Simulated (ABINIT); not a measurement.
# Quasiparticle gap of KI (Cmcm) in ABINIT, part 2 of 2

Wanted: ground state, empty states, screening and self-energy for KI (Cmcm).

ABINIT 10.8.3; LDA and many-body steps on it, plane waves. Known limits of the many-body steps: not at the basis limit; no spin-orbit coupling; coarse k mesh.

So far. Step 2 (Ground state): The gap is direct, at Γ. Step 3 (Empty states on the mesh, 3×3×1 mesh, 117 bands): On this mesh the gap is 3.387 eV.

## (4) Screening, 3×3×1 mesh, 107 bands, screening to 98 eV

The RPA dielectric matrix is built and inverted for each q.

This step: RPA screening on LDA, plane waves, norm-conserving pseudopotentials.

Contents of run.abi:

```
acell 3*1.0 Angstrom
rprim 
  2.512660000000 -4.255227000000 0.000000000000
  2.512660000000 4.255227000000 0.000000000000
  0.000000000000 0.000000000000 8.676589000000
ntypat 2
znucl 19 53
natom 4
typat 1 1 2 2
xred 
  0.500000000000 0.500000000000 0.500000000000
  0.500000000000 0.500000000000 0.000000000000
  0.840230000000 0.159770000000 0.250000000000
  0.159770000000 0.840230000000 0.750000000000
pp_dirpath "pseudos"
pseudos "K.upf, I.upf"
ecut 32
ngkpt 3 3 1
nshiftk 1
shiftk 0 0 0
kptopt 1
chksymbreak 0
istwfk *1
occopt 1
irdwfk 1
optdriver 3
nband 107
ecuteps 3.6
inclvkb 2
awtr 1
symchi 1
indata_prefix "in"
outdata_prefix "out"
tmpdata_prefix "tmp"
```

Launch:

```bash
OMP_NUM_THREADS=1 mpirun -n 4 abinit run.abi > log
```

Numbers of over 12 decimals in the logs are rounded to 6 here.

Output:

```text
.Version 10.8.3 of ABINIT. v10.8.2 released Aug 2026.

 Symmetries : space group Cm c m (# 63); Bravais oC (1-face-center ortho.)
[... echo of the input left out ...]
== DATASET  1 ==================================================================
-   mpi_nproc: 4, omp_nthreads: 1 (-1 if OMP is not activated)

--- !DatasetInfo
iteration_state: {dtset: 1, }
dimensions: {natom: 4, nkpt: 4, mband: 107, nsppol: 1, nspinor: 1, nspden: 1, mpw: 10852, }
cutoff_energies: {ecut:  32.0, pawecutdg:  -1.0, }
electrons: {nelect:   3.20000000E+01, charge:   0.00000000E+00, occopt:   1.00000000E+00, tsmear:   1.00000000E-02, }

 SCREENING: Calculation of the susceptibility and dielectric matrices

 Based on a program developped by R.W. Godby, V. Olevano, G. Onida, and L. Reining.
 Incorporated in ABINIT by V. Olevano, G.-M. Rignanese, and M. Torrent.
.Using double precision arithmetic ; gwpc =  8

[... cell and pseudopotentials left out ...]
--------------------------------------------------------------------------------

 ==== K-mesh for the wavefunctions ====
 Number of points in the irreducible wedge :     4
[... list of points left out ...]
 Together with  8 symmetry operations and time-reversal symmetry
 yields     9 points in the full Brillouin Zone.

 ==== Q-mesh for the screening function ====
 Number of points in the irreducible wedge :     4
[... list of points left out ...]
 Together with  8 symmetry operations and time-reversal symmetry
 yields     9 points in the full Brillouin Zone.

 setmesh: FFT mesh size selected  =    27x   27x   60
          total number of points  =        43740

 vcoul_init : cutoff-mode = AUXILIARY_FUNCTION
 q-points for optical limit:   1
     1)      0.000010    0.000020    0.000030

- screening: taking advantage of time-reversal symmetry
- Maximum band index for partially occupied states nbvw = 16
- Remaining bands to be divided among processors   nbcw = 91
- Number of bands treated by each node ~22

 Number of electrons calculated from density =   32.0000; Expected =   32.0000
 average of density, n =  0.025557
 r_s =    2.1060
 omega_plasma =   15.4211 [eV]

 calculating chi0 at frequencies [eV] :
  1    0.000000E+00    0.000000E+00
  2    0.000000E+00    1.542107E+01

--------------------------------------------------------------------------------
  q-point number  1        q = ( 0.000000, 0.000000, 0.000000) [r.l.u.]
--------------------------------------------------------------------------------
[... chi0 elements left out ...]
 For q-point:  0.000010 0.000020 0.000030
  dielectric constant =   2.9151
  dielectric constant without local fields =   3.5505

  Average fulfillment of the sum rule on Im[epsilon] for q-point    1 :     69.87  [%]
[... wings left out ...]
  q-point number  2        q = ( 0.333333, 0.000000, 0.000000) [r.l.u.]
--------------------------------------------------------------------------------
[... chi0 elements left out ...]
  Average fulfillment of the sum rule on Im[epsilon] for q-point    2 :     74.83  [%]

 [... 2 further q-points ...]
```

Elapsed: 19 s, on 4 MPI ranks of Arm Neoverse V2, shared host; peak memory 1 GiB; 74 s of CPU time.

This step gave:

```
ε∞ with local fields, on this mesh, along the program's q direction : 2.915
the same without local fields                                       : 3.550
plasma frequency                                                    : 15.42 eV
plane waves in the screening matrix                                 : 393
```

Local fields lower ε∞ by 18 %. On a Γ-centred mesh this coarse the value itself is usually too large, while a short band sum pulls it down.

## (5) Self-energy, 3×3×1 mesh, 107 bands, screening to 98 eV

The self-energy is evaluated for the states that the input lists, and the levels follow from it, in one-shot runs by the linearised quasiparticle equation.

This step: G0W0 on LDA, plane waves, norm-conserving pseudopotentials.

run.abi: that of step 4 with these lines changed.

```diff
@@ -25,8 +25,15 @@
 irdwfk 1
-optdriver 3
+optdriver 4
 nband 107
+gwcalctyp 0
+ecutsigx 32
+symsigma 1
+nkptgw 1
+kptgw 
+  0.0000000000 0.0000000000 0.0000000000
+bdgw 
+  15 18
 ecuteps 3.6
-inclvkb 2
-awtr 1
-symchi 1
+irdscr 1
+ppmodel 1
 indata_prefix "in"
```

Output:

```text
.Version 10.8.3 of ABINIT. v10.8.2 released Aug 2026.

 Symmetries : space group Cm c m (# 63); Bravais oC (1-face-center ortho.)
[... echo of the input left out ...]
== DATASET  1 ==================================================================
-   mpi_nproc: 4, omp_nthreads: 1 (-1 if OMP is not activated)

--- !DatasetInfo
iteration_state: {dtset: 1, }
dimensions: {natom: 4, nkpt: 4, mband: 107, nsppol: 1, nspinor: 1, nspden: 1, mpw: 10852, }
cutoff_energies: {ecut:  32.0, pawecutdg:  -1.0, }
electrons: {nelect:   3.20000000E+01, charge:   0.00000000E+00, occopt:   1.00000000E+00, tsmear:   1.00000000E-02, }

 SIGMA: Calculation of the GW corrections

 Based on a program developped by R.W. Godby, V. Olevano, G. Onida, and L. Reining.
 Incorporated in ABINIT by V. Olevano, G.-M. Rignanese, and M. Torrent.
.Using double precision arithmetic ; gwpc =  8

[... cell and pseudopotentials left out ...]
--------------------------------------------------------------------------------

 ==== K-mesh for the wavefunctions ====
 Number of points in the irreducible wedge :     4
[... list of points left out ...]
 Together with  8 symmetry operations and time-reversal symmetry
 yields     9 points in the full Brillouin Zone.

 ==== Q-mesh for screening function ====
 Number of points in the irreducible wedge :     4
[... list of points left out ...]
 Together with  8 symmetry operations and time-reversal symmetry
 yields     9 points in the full Brillouin Zone.

 vcoul_init : cutoff-mode = AUXILIARY_FUNCTION
 q-points for optical limit:   1
     1)      0.000010    0.000020    0.000030
 setmesh: FFT mesh size selected  =    45x   45x   90
          total number of points  =       182250

 Number of electrons calculated from density =   32.0000; Expected =   32.0000
 average of density, n =  0.025557
 r_s =    2.1060
 omega_plasma =   15.4211 [eV]

 === KS Band Gaps ===
  >>>> For spin  1
   Minimum direct gap =   3.3866 [eV], located at k-point      :   0.0000  0.0000  0.0000
   Fundamental gap    =   3.3866 [eV], Top of valence bands at :   0.0000  0.0000  0.0000
                                       Bottom of conduction at :   0.0000  0.0000  0.0000
 SIGMA fundamental parameters:
 PLASMON POLE MODEL  1
 number of plane-waves for SigmaX                10785
 number of plane-waves for SigmaC and W            393
 number of plane-waves for wavefunctions         10785
 number of bands                                   107
 number of independent spin polarizations            1
 number of spinorial components                      1
 number of k-points in IBZ                           4
 number of q-points in IBZ                           4
 number of symmetry operations                       8
 number of k-points in BZ                            9
 number of q-points in BZ                            9
 number of frequencies for dSigma/dE                 9
 frequency step for dSigma/dE [eV]                0.25
 number of omega for Sigma on real axis              0
 max omega for Sigma on real axis  [eV]           0.00
 zcut for avoiding poles [eV]                     0.10

 EPSILON^-1 parameters (SCR file):
 dimension of the eps^-1 matrix on file            393
 dimension of the eps^-1 matrix used               393
 number of plane-waves for wavefunctions         10785
 number of bands                                   107
 number of q-points in IBZ                           4
 number of frequencies                               2
 number of real frequencies                          1
 number of imag frequencies                          1

 matrix elements of self-energy operator (all in [eV])

 Perturbative Calculation

--- !SelfEnergy_ee
iteration_state: {dtset: 1, }
kpoint     : [   0.000,    0.000,    0.000, ]
spin       : 1
KS_gap     :    3.387
QP_gap     :    5.502
Delta_QP_KS:    2.115
data: !SigmaeeData |
     Band     E0 <VxcDFT>   SigX SigC(E0)      Z dSigC/dE  Sig(E)    E-E0       E
       15  -0.300 -11.028 -14.079   1.784   0.806  -0.240 -12.050  -1.022  -1.322
       16  -0.235 -11.039 -14.083   1.782   0.807  -0.239 -12.057  -1.019  -1.254
       17   3.152  -6.784  -2.828  -2.659   0.845  -0.183  -5.687   1.097   4.248
       18   4.942  -6.642  -2.781  -2.648   0.842  -0.188  -5.621   1.021   5.963

== END DATASET(S) ==============================================================
================================================================================

 -outvars: echo values of variables after computation  --------
           etotal      0.0000000000E+00
            nband         107
             nkpt           4
          spgroup          63
 [... the other variables as echoed above ...]

 Calculation completed.
```

Wall time 5.7 s (4 MPI ranks); peak memory 0.84 GiB; 22 s of CPU time.

This step gave:

* G0W0 gap on the points computed: 5.502 eV
* starting gap on the mesh: 3.387 eV
* k of the valence top: 0, 0, 0
* k of the conduction bottom: 0, 0, 0
* Z at the valence top: 0.807
* Z at the conduction bottom: 0.845
* least direct G0W0 gap on the computed points: 5.502 eV

The gap on the mesh goes from 3.39 eV to 5.50 eV, a correction of +2.12 eV.

Limits: finite bands, cutoff and mesh; no spin-orbit coupling; coarse k mesh. v1 is the top filled band, c1 the lowest empty one. Levels before and after the correction, in eV, zero at the valence-band top of each column:

```
           conduction bottom  valence top
Kohn-Sham               3.39         0.00
     G0W0               5.50         0.00
```

```
           level  energy (eV)
Kohn-Sham   Γ v2       -0.065
Kohn-Sham   Γ v1        0.000
Kohn-Sham   Γ c1        3.387
Kohn-Sham   Γ c2        5.177
     G0W0   Γ v2       -0.068
     G0W0   Γ v1        0.000
     G0W0   Γ c1        5.502
     G0W0   Γ c2        7.217
```

## (6) Where the time went

Times are wall times on 4 MPI ranks of Arm Neoverse V2, shared host, good to a factor of about two.

```
                    step   time  share  memory (GiB)
            ground state   72 s   54 %          0.56
empty states on the mesh   37 s   28 %          0.46
               screening   19 s   14 %           1.0
             self-energy  5.7 s    4 %          0.84
```

## (7) Results

```yaml
lda_gap: 3.39 eV, direct
g0w0_gap_on_the_mesh: 5.50 eV
gw_settings: 3×3×1 mesh, 107 bands, screening to 98 eV, Godby-Needs plasmon pole
known_limits: not at the basis limit; no spin-orbit coupling; coarse k mesh
```

What this shows: G0W0 moves the gap on the mesh from 3.39 eV to 5.50 eV (+2.12 eV), with Z of 0.81 and 0.84 at the edges. Local fields lower the RPA ε∞ on this mesh from 3.55 to 2.92; a Γ-centred mesh this coarse tends to raise both, most where the direct gap is narrow, while a short band sum lowers them. Only 1 of the mesh's irreducible points was corrected, so a valley elsewhere could overtake. The dearest step here is «ground state». Bands and cutoff are finite, so the gap is not at the basis limit. The miss can reach some tenths of an eV and take either sign; the mesh is an error of its own. In the G0W0 run levels were corrected at 1 k point alone, so a gap called «on the mesh» is the least over those, and an edge elsewhere would be missed. The 3×3×1 mesh is coarse for this cell, which bears on the long-range parts of exchange and screening. The many-body steps are scalar-relativistic: spin-orbit coupling is not in them.

[Paths, hosts, dates, memory and timing lines, banners, echoed tables and standing remarks are left out of the program output.]

[Logs are printed without paths, hosts, clocks, repeated set-up lines and the standing remarks that a program may print on its own settings, such as how far it seeks lower states.]

[Runs of the session that timed out or met a known fault of the program may be left out.]

[Hosts, paths, dates, database ids (printed as entryN), source tags and the programs' standing remarks are cut or masked in the printed files.]

[G0W0 gaps are taken among the corrected bands and points alone; a level outside them can change the order at an edge.]

[Where the unnamed code stands beside ABINIT at settings called matched, ABINIT's density can come from a denser mesh and the files from another edition; pairs whose starting gaps differed by over 0.03 eV were left out, so agreement reads better than it is.]
